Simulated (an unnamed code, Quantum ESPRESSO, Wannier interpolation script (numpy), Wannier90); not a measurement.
# TePb in the unnamed code and in Quantum ESPRESSO with Wannier90, part 2 of 2

Aim: run one cell of TePb through two programs and see how far the Hall conductivities agree.

unnamed code, and Quantum ESPRESSO with Wannier90; PBE, plane waves, spinors with spin–orbit coupling; Wannier interpolation.

So far. Step 4 (Sums over the zone): On the meshes from coarse to fine the spin Hall component z:xy at 300 K reads 154, 173 and 162 (hbar/e) S/cm. The last step changes it by about 7 %. Step 5 (Self-consistent run, Quantum ESPRESSO): The run, held to time reversal, converged; its Fermi energy lies at 9.08 eV on this program's zero.

## 9. Sums over the zone

Level of this step: Wannier interpolation of PBE plane-wave DFT on spinors with spin-orbit coupling, PseudoDojo norm-conserving fully relativistic potentials; rigid bands, intrinsic parts (Wannier interpolation script (numpy)).

The same sums are made on Wannier90's model.

A script takes Wannier90's subspace and gauge as they are, with no iterations of its own, and reads the exact spin matrices. Pairs of states closer than 0.02 eV are damped in the spin and orbital sums (the key broadening serves the optics alone). Meshes are rounded to multiples of the Wannier mesh, and the results are averaged over the point group, which imposes its zeros and equalities. 

berry.in reads:

```
seed = w
model = wannier90
reduce_mesh = true
fermi_energy = 9.07033
temperature = 300
threads = 2
meshes = 28 28 28  56 56 56  84 84 84
outer_window = -3.19 16.63
frozen_window = -3.19 10.71
broadening = 0.1
```

Run with:

```bash
$ python berry.py berry.in
```

The log of the run:

```text
Wannier interpolation of Berry-phase quantities

 bands 26, functions 16, k-points 64 (4 4 4), neighbours 8
 states in the outer window: 16 to 24; frozen: 10 to 14
 subspace: Omega_I = 26.7298 A^2 [...]; least singular value of the projections 5.79e-01; [...]; share on the trial orbitals 0.9926
 total spread 38.3325 A^2
   n      centre (A)                     spread (A^2)
   1    3.2310    3.2310    3.2310     1.4058
   2    3.2310    3.2310    3.2310     1.4058
   3    3.2310    3.2310    3.2310     2.2478
   4    3.2310    3.2310    3.2310     2.2478
   5    3.2310    3.2310    3.2310     2.2478
   6    3.2310    3.2310    3.2310     2.2478
[...]
sums are averaged over 96 operations of the point group (48 with time reversal)
 model ready after 0 s

 anomalous Hall conductivity at the Fermi level (S/cm)
   mesh            T = 0: yz          zx          xy    |  T: yz          zx          xy       seconds   points summed
   28   28   28          0.0         0.0         0.0  |         0.0         0.0         0.0       6.6     21952
   56   56   56          0.0         0.0         0.0  |         0.0         0.0         0.0       2.1      6656
   84   84   84          0.0         0.0         0.0  |         0.0         0.0         0.0       5.6     18304
 mesh 28 28 28: spin Hall z:xy x:yz y:zx     159.7     159.7     159.7; orbital      65.9      65.9      65.9; Nernst   0.000   0.000   0.000
 mesh 56 56 56: spin Hall z:xy x:yz y:zx     177.1     177.1     177.1; orbital      51.8      51.8      51.8; Nernst   0.000   0.000   0.000
 mesh 84 84 84: spin Hall z:xy x:yz y:zx     166.5     166.5     166.5; orbital      60.4      60.4      60.4; Nernst   0.000   0.000   0.000
 largest part removed by the averaging on the shifted mesh 28 28 28 (noise of model and mesh): ahc 0, shc 5, ohc 12

 at the Fermi level, T = 300 K: states below 10.000, density of states 0.006 /eV a cell
[...]
plasma energies xx yy zz (eV):    0.170    0.170    0.170
[...]
spin Hall conductivity ((hbar/e) S/cm); rows current, columns field
   x         0.0        0.0        0.0
             0.0        0.0      166.5
             0.0     -166.5        0.0
   y         0.0        0.0     -166.5
             0.0        0.0        0.0
           166.5        0.0        0.0
   z         0.0      166.5        0.0
          -166.5        0.0        0.0
             0.0        0.0        0.0
 orbital (atom-centred) Hall conductivity ((hbar/e) S/cm); rows current, columns field
   x         0.0        0.0        0.0
             0.0        0.0       60.4
             0.0      -60.4        0.0
   y         0.0        0.0      -60.4
             0.0        0.0        0.0
            60.4        0.0        0.0
   z         0.0       60.4        0.0
           -60.4        0.0        0.0
             0.0        0.0        0.0
[...]
done after 15 s
```

The job ended after 15 s (2 threads of Arm Neoverse V2, shared host; peak memory 0.12 GiB; 29 s of CPU time).

The model follows the run's bands within 1.55 eV of the Fermi energy to 19 meV r.m.s. and 103 meV at worst, inside the 50 and 400 meV that were set as limits.

On the meshes from coarse to fine the spin Hall component z:xy at 300 K reads 160, 177 and 166 (hbar/e) S/cm. The last step changes it by about 6 %.

## 10. Side by side

Potentials: norm-conserving in the unnamed code, norm-conserving in Quantum ESPRESSO (PseudoDojo in both, but not the same files for Te). Cutoffs 870 and 925.2 eV, self-consistent meshes 6×6×6 and 6×6×6, smearing 0.05 and 0.05 eV.

| quantity | unnamed code | Quantum ESPRESSO |
| --- | --- | --- |
| spin Hall conductivity ((hbar/e) S/cm) | 162 | 166 |
| miss along the path near the Fermi energy, r.m.s. (eV) | 0.01952 | 0.0187 |

The runs together, line z:xy. Spin Hall conductivity, z:xy against shift of the Fermi energy, zero at the neutral filling; values in (hbar/e) S/cm:

| shift of the Fermi energy (eV) | unnamed code | Quantum ESPRESSO |
| --- | --- | --- |
| -1.50 | 452 | 452 |
| -1.40 | 461 | 462 |
| -1.30 | 465 | 465 |
| -1.20 | 466 | 467 |
| -1.10 | 447 | 446 |
| -1.00 | 407 | 406 |
| -0.90 | 417 | 415 |
| -0.80 | 415 | 412 |
| -0.65 | 390 | 388 |
| -0.55 | 365 | 364 |
| -0.45 | 326 | 326 |
| -0.35 | 269 | 271 |
| -0.25 | 201 | 205 |
| -0.15 | 142 | 148 |
| -0.05 | 154 | 159 |
| 0.00 | 162 | 166 |
| 0.05 | 155 | 160 |
| 0.15 | 123 | 129 |
| 0.25 | 107 | 112 |
| 0.35 | 103 | 107 |
| 0.45 | 107 | 112 |
| 0.55 | 119 | 123 |
| 0.65 | 136 | 142 |
| 0.80 | 175 | 180 |
| 0.90 | 195 | 200 |
| 1.00 | 207 | 212 |
| 1.10 | 212 | 217 |
| 1.20 | 213 | 217 |
| 1.30 | 212 | 216 |
| 1.40 | 214 | 216 |
| 1.50 | 217 | 219 |

## 11. By hand

The volume an atom is 33.73 Å³, and its cube root, d = 3.23 Å, serves as a length scale. One conductance quantum over that length gives (e²/h)/d = 3.874×10⁻⁵ S / 3.23×10⁻⁸ cm = 1199 S/cm. The computed 166 (ħ/e) × S/cm is 0.14 of that.

## 12. Results

| Item | Value |
| --- | --- |
| spin Hall conductivity, the unnamed code | 162 (hbar/e) S/cm |
| spin Hall conductivity, Quantum ESPRESSO | 166 (hbar/e) S/cm |

The spin Hall conductivities, 162 and 166, differ by 2.4 % of the larger, which lies inside the last mesh step of the sums (11), so no difference between the programs is shown. Both models are summed by one script on like meshes, so this tests the states and the Wannier functions, not the sum. The spin operators differ too: projected for the unnamed code, exact for Quantum ESPRESSO. postw90, at 0 K, on coarse meshes and at the typed Fermi energy, gives a spin Hall component z:xy of 222 on 28×28×28; sums at 0 K on such meshes scatter, so these are rough checks. The orbital Hall values in the logs, 53 and 60, use the same shells but different trial orbitals. Only the intrinsic part is computed; wherever there are carriers, scattering adds side-jump and skew parts of either sign.

[Logs and program files are shortened in this print: banners, set-up blocks, solver, clock and traceback lines can be left out without a mark of their own.]

[Logs are printed without paths, hosts, clocks, repeated set-up lines and the standing remarks that a program may print on its own settings, such as how far it seeks lower states.]

[Hosts, paths, dates, database ids (printed as entryN), source tags and the programs' standing remarks are cut or masked in the printed files.]

[Where a cell is said to come from a database of computed structures, the database is the Materials Project.]

[Lattice constants of own cells that a recipe calls measured were typed without a cited source.]

[This study's Quantum ESPRESSO runs used version 7.5.]
